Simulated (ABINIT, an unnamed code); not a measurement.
# Quasiparticle gap of KZnF3 (Pm-3m) in ABINIT, part 3 of 3

How does a plane-wave GW calculation on KZnF3 (Pm-3m) run from the first input to the gap?

ABINIT 10.8.3.22 (patched build); LDA and many-body steps on it, plane waves. Known limits of the many-body steps: not at the basis limit; d shell near the gap, gap tends to lie low; coarse k mesh.

So far. Step 4 (Empty states on the mesh, 2×2×2 mesh, 61 bands): On this mesh the gap is 3.736 eV. Step 5 (Screening, 2×2×2 mesh, 57 bands, screening to 98 eV): Local fields lower ε∞ by 5 %. On a Γ-centred mesh this coarse the value itself is usually too large, while a short band sum pulls it down.

### Step 6. Self-energy, 2×2×2 mesh, 57 bands, screening to 98 eV

The self-energy is evaluated for the states that the input lists, and the levels follow from it, in one-shot runs by the linearised quasiparticle equation.

This step: G0W0 on LDA, plane waves, norm-conserving pseudopotentials.

run.abi

```
acell 3*1.0 Angstrom
rprim 
  4.050000000000 0.000000000000 0.000000000000
  0.000000000000 4.050000000000 0.000000000000
  0.000000000000 0.000000000000 4.050000000000
ntypat 3
znucl 19 30 9
natom 5
typat 1 2 3 3 3
xred 
  0.000000000000 0.000000000000 0.000000000000
  0.500000000000 0.500000000000 0.500000000000
  0.500000000000 0.500000000000 0.000000000000
  0.000000000000 0.500000000000 0.500000000000
  0.500000000000 0.000000000000 0.500000000000
pp_dirpath "pseudos"
pseudos "K.upf, Zn.upf, F.upf"
ecut 36
ngkpt 2 2 2
nshiftk 1
shiftk 0 0 0
kptopt 1
chksymbreak 0
istwfk *1
occopt 1
irdwfk 1
optdriver 4
nband 57
gwcalctyp 0
ecutsigx 36
symsigma 1
nkptgw 2
kptgw 
  0.5000000000 0.5000000000 0.5000000000
  0.0000000000 0.0000000000 0.0000000000
bdgw 
  24 28
  23 28
ecuteps 3.6
irdscr 1
ppmodel 1
indata_prefix "in"
outdata_prefix "out"
tmpdata_prefix "tmp"
```

Started as:

```
$ abinit run.abi > log
```

Numbers of over 12 decimals in the logs are rounded to 6 here.

The log of the run:

```text
.Version 10.8.3.22 of ABINIT. v10.8.2 released Aug 2026.

 Symmetries : space group Pm -3 m (#221); Bravais cP (primitive cubic)
[... echo of the input left out ...]
== DATASET  1 ==================================================================
-   mpi_nproc: 1, omp_nthreads: -1 (-1 if OMP is not activated)

--- !DatasetInfo
iteration_state: {dtset: 1, }
dimensions: {natom: 5, nkpt: 4, mband: 57, nsppol: 1, nspinor: 1, nspden: 1, mpw: 4680, }
cutoff_energies: {ecut:  36.0, pawecutdg:  -1.0, }
electrons: {nelect:   5.00000000E+01, charge:   0.00000000E+00, occopt:   1.00000000E+00, tsmear:   1.00000000E-02, }

 SIGMA: Calculation of the GW corrections

 Based on a program developped by R.W. Godby, V. Olevano, G. Onida, and L. Reining.
 Incorporated in ABINIT by V. Olevano, G.-M. Rignanese, and M. Torrent.
.Using double precision arithmetic ; gwpc =  8

[... cell and pseudopotentials left out ...]
--------------------------------------------------------------------------------

 ==== K-mesh for the wavefunctions ====
 Number of points in the irreducible wedge :     4
[... list of points left out ...]
 Together with 48 symmetry operations and time-reversal symmetry
 yields     8 points in the full Brillouin Zone.

 ==== Q-mesh for screening function ====
 Number of points in the irreducible wedge :     4
[... list of points left out ...]
 Together with 48 symmetry operations and time-reversal symmetry
 yields     8 points in the full Brillouin Zone.

 vcoul_init : cutoff-mode = AUXILIARY_FUNCTION
 q-points for optical limit:   1
     1)      0.000010    0.000020    0.000030
 setmesh: FFT mesh size selected  =    45x   45x   45
          total number of points  =        91125

 Number of electrons calculated from density =   50.0000; Expected =   50.0000
 average of density, n =  0.111534
 r_s =    1.2887
 omega_plasma =   32.2151 [eV]

 === KS Band Gaps ===
  >>>> For spin  1
   Minimum direct gap =   5.4333 [eV], located at k-point      :   0.0000  0.0000  0.0000
   Fundamental gap    =   3.7358 [eV], Top of valence bands at :   0.5000  0.5000  0.5000
                                       Bottom of conduction at :   0.0000  0.0000  0.0000
 SIGMA fundamental parameters:
 PLASMON POLE MODEL  1
 number of plane-waves for SigmaX                 4625
 number of plane-waves for SigmaC and W            147
 number of plane-waves for wavefunctions          4625
 number of bands                                    57
 number of independent spin polarizations            1
 number of spinorial components                      1
 number of k-points in IBZ                           4
 number of q-points in IBZ                           4
 number of symmetry operations                      48
 number of k-points in BZ                            8
 number of q-points in BZ                            8
 number of frequencies for dSigma/dE                 9
 frequency step for dSigma/dE [eV]                0.25
 number of omega for Sigma on real axis              0
 max omega for Sigma on real axis  [eV]           0.00
 zcut for avoiding poles [eV]                     0.10

 EPSILON^-1 parameters (SCR file):
 dimension of the eps^-1 matrix on file            147
 dimension of the eps^-1 matrix used               147
 number of plane-waves for wavefunctions          4625
 number of bands                                    57
 number of q-points in IBZ                           4
 number of frequencies                               2
 number of real frequencies                          1
 number of imag frequencies                          1

 matrix elements of self-energy operator (all in [eV])

 Perturbative Calculation

--- !SelfEnergy_ee
iteration_state: {dtset: 1, }
kpoint     : [   0.500,    0.500,    0.500, ]
spin       : 1
KS_gap     :    8.371
QP_gap     :   13.116
Delta_QP_KS:    4.745
data: !SigmaeeData |
     Band     E0 <VxcDFT>   SigX SigC(E0)      Z dSigC/dE  Sig(E)    E-E0       E
       24   1.578 -28.882 -36.326   5.185   0.820  -0.220 -30.734  -1.852  -0.274
       25   1.578 -28.882 -36.326   5.185   0.820  -0.220 -30.734  -1.852  -0.274
       26   9.949 -11.845  -5.795  -2.771   0.882  -0.133  -8.952   2.893  12.842
       27   9.949 -11.845  -5.795  -2.771   0.882  -0.133  -8.952   2.893  12.842
       28   9.949 -11.845  -5.795  -2.771   0.882  -0.133  -8.952   2.893  12.842

--- !SelfEnergy_ee
iteration_state: {dtset: 1, }
kpoint     : [   0.000,    0.000,    0.000, ]
spin       : 1
KS_gap     :    5.433
QP_gap     :    9.583
Delta_QP_KS:    4.150
data: !SigmaeeData |
     Band     E0 <VxcDFT>   SigX SigC(E0)      Z dSigC/dE  Sig(E)    E-E0       E
       23  -0.120 -22.302 -29.749   5.423   0.802  -0.247 -23.925  -1.623  -1.743
       24  -0.120 -22.302 -29.749   5.423   0.802  -0.247 -23.925  -1.623  -1.743
       25  -0.120 -22.302 -29.749   5.423   0.802  -0.247 -23.925  -1.623  -1.743
       26   5.314 -13.917  -8.336  -2.695   0.875  -0.143 -11.391   2.526   7.840
       27  10.205 -10.303  -4.442  -2.654   0.891  -0.122  -7.445   2.858  13.063
       28  10.205 -10.303  -4.442  -2.654   0.891  -0.122  -7.445   2.858  13.063

== END DATASET(S) ==============================================================
================================================================================

 -outvars: echo values of variables after computation  --------
           etotal      0.0000000000E+00
            nband          57
             nkpt           4
          spgroup         221
 [... the other variables as echoed above ...]

 Calculation completed.
```

This step gave:

- G0W0 gap on the points computed: 8.114 eV
- starting gap on the mesh: 3.736 eV
- k of the valence top: 0.5, 0.5, 0.5
- k of the conduction bottom: 0, 0, 0
- Z at the valence top: 0.82
- Z at the conduction bottom: 0.875
- least direct G0W0 gap on the computed points: 9.583 eV

The gap on the mesh goes from 3.74 eV to 8.11 eV, a correction of +4.38 eV.

Limits: finite bands, cutoff and mesh; d shell near the gap, gap tends to lie low; coarse k mesh. v1 is the top filled band, c1 the lowest empty one. Levels before and after the correction, in eV, zero at the valence-band top of each column:

```csv
,conduction bottom,valence top
Kohn-Sham,3.74,0.00
G0W0,8.11,0.00
```

```csv
,level,energy (eV)
Kohn-Sham,(0.5 0.5 0.5) v2-v1,0.000
Kohn-Sham,(0.5 0.5 0.5) c1-c3,8.371
Kohn-Sham,Γ v3-v1,-1.697
Kohn-Sham,Γ c1,3.736
Kohn-Sham,Γ c2-c3,8.627
G0W0,(0.5 0.5 0.5) v2-v1,0.000
G0W0,(0.5 0.5 0.5) c1-c3,13.116
G0W0,Γ v3-v1,-1.469
G0W0,Γ c1,8.114
G0W0,Γ c2-c3,13.337
```

### Step 8. Results

| Quantity | Value |
| --- | --- |
| LDA gap | 3.74 eV, indirect |
| G0W0 gap on the mesh | 8.11 eV |
| GW settings | 2×2×2 mesh, 57 bands, screening to 98 eV, Godby-Needs plasmon pole |
| known limits | not at the basis limit; d shell near the gap, gap tends to lie low; coarse k mesh |

In words: G0W0 moves the gap on the mesh from 3.74 eV to 8.11 eV (+4.38 eV), with Z of 0.82 and 0.88 at the edges. Local fields lower the RPA ε∞ on this mesh from 2.49 to 2.37; a Γ-centred mesh this coarse tends to raise both, most where the direct gap is narrow, while a short band sum lowers them. Only 2 of the mesh's irreducible points were corrected, so a valley elsewhere could overtake. Bands and cutoff are finite, so the gap is not at the basis limit. The miss can reach some tenths of an eV and take either sign; the mesh is an error of its own. In the G0W0 run levels were corrected at 2 k points alone, so a gap called «on the mesh» is the least over those, and an edge elsewhere would be missed. The 2×2×2 mesh is coarse for this cell, which bears on the long-range parts of exchange and screening. This is the ideal cubic cell; many perovskites, halides above all, are cubic only on average, and local tilts or off-centring can widen the gap. A d shell, filled or nearly so, lies near the gap. One-shot GW converges very slowly in bands there, not always from below, and on a semilocal start the gap tends to come out low; starts rich in exact exchange can overshoot instead.

[Paths, hosts, dates, memory and timing lines, banners, echoed tables and standing remarks are left out of the program output.]

[Logs are printed without paths, hosts, clocks, repeated set-up lines and the standing remarks that a program may print on its own settings, such as how far it seeks lower states.]

[Runs of the session that timed out or met a known fault of the program may be left out.]

[Hosts, paths, dates, database ids (printed as entryN), source tags and the programs' standing remarks are cut or masked in the printed files.]

[G0W0 gaps are taken among the corrected bands and points alone; a level outside them can change the order at an edge.]

[Where the unnamed code stands beside ABINIT at settings called matched, ABINIT's density can come from a denser mesh and the files from another edition; pairs whose starting gaps differed by over 0.03 eV were left out, so agreement reads better than it is.]
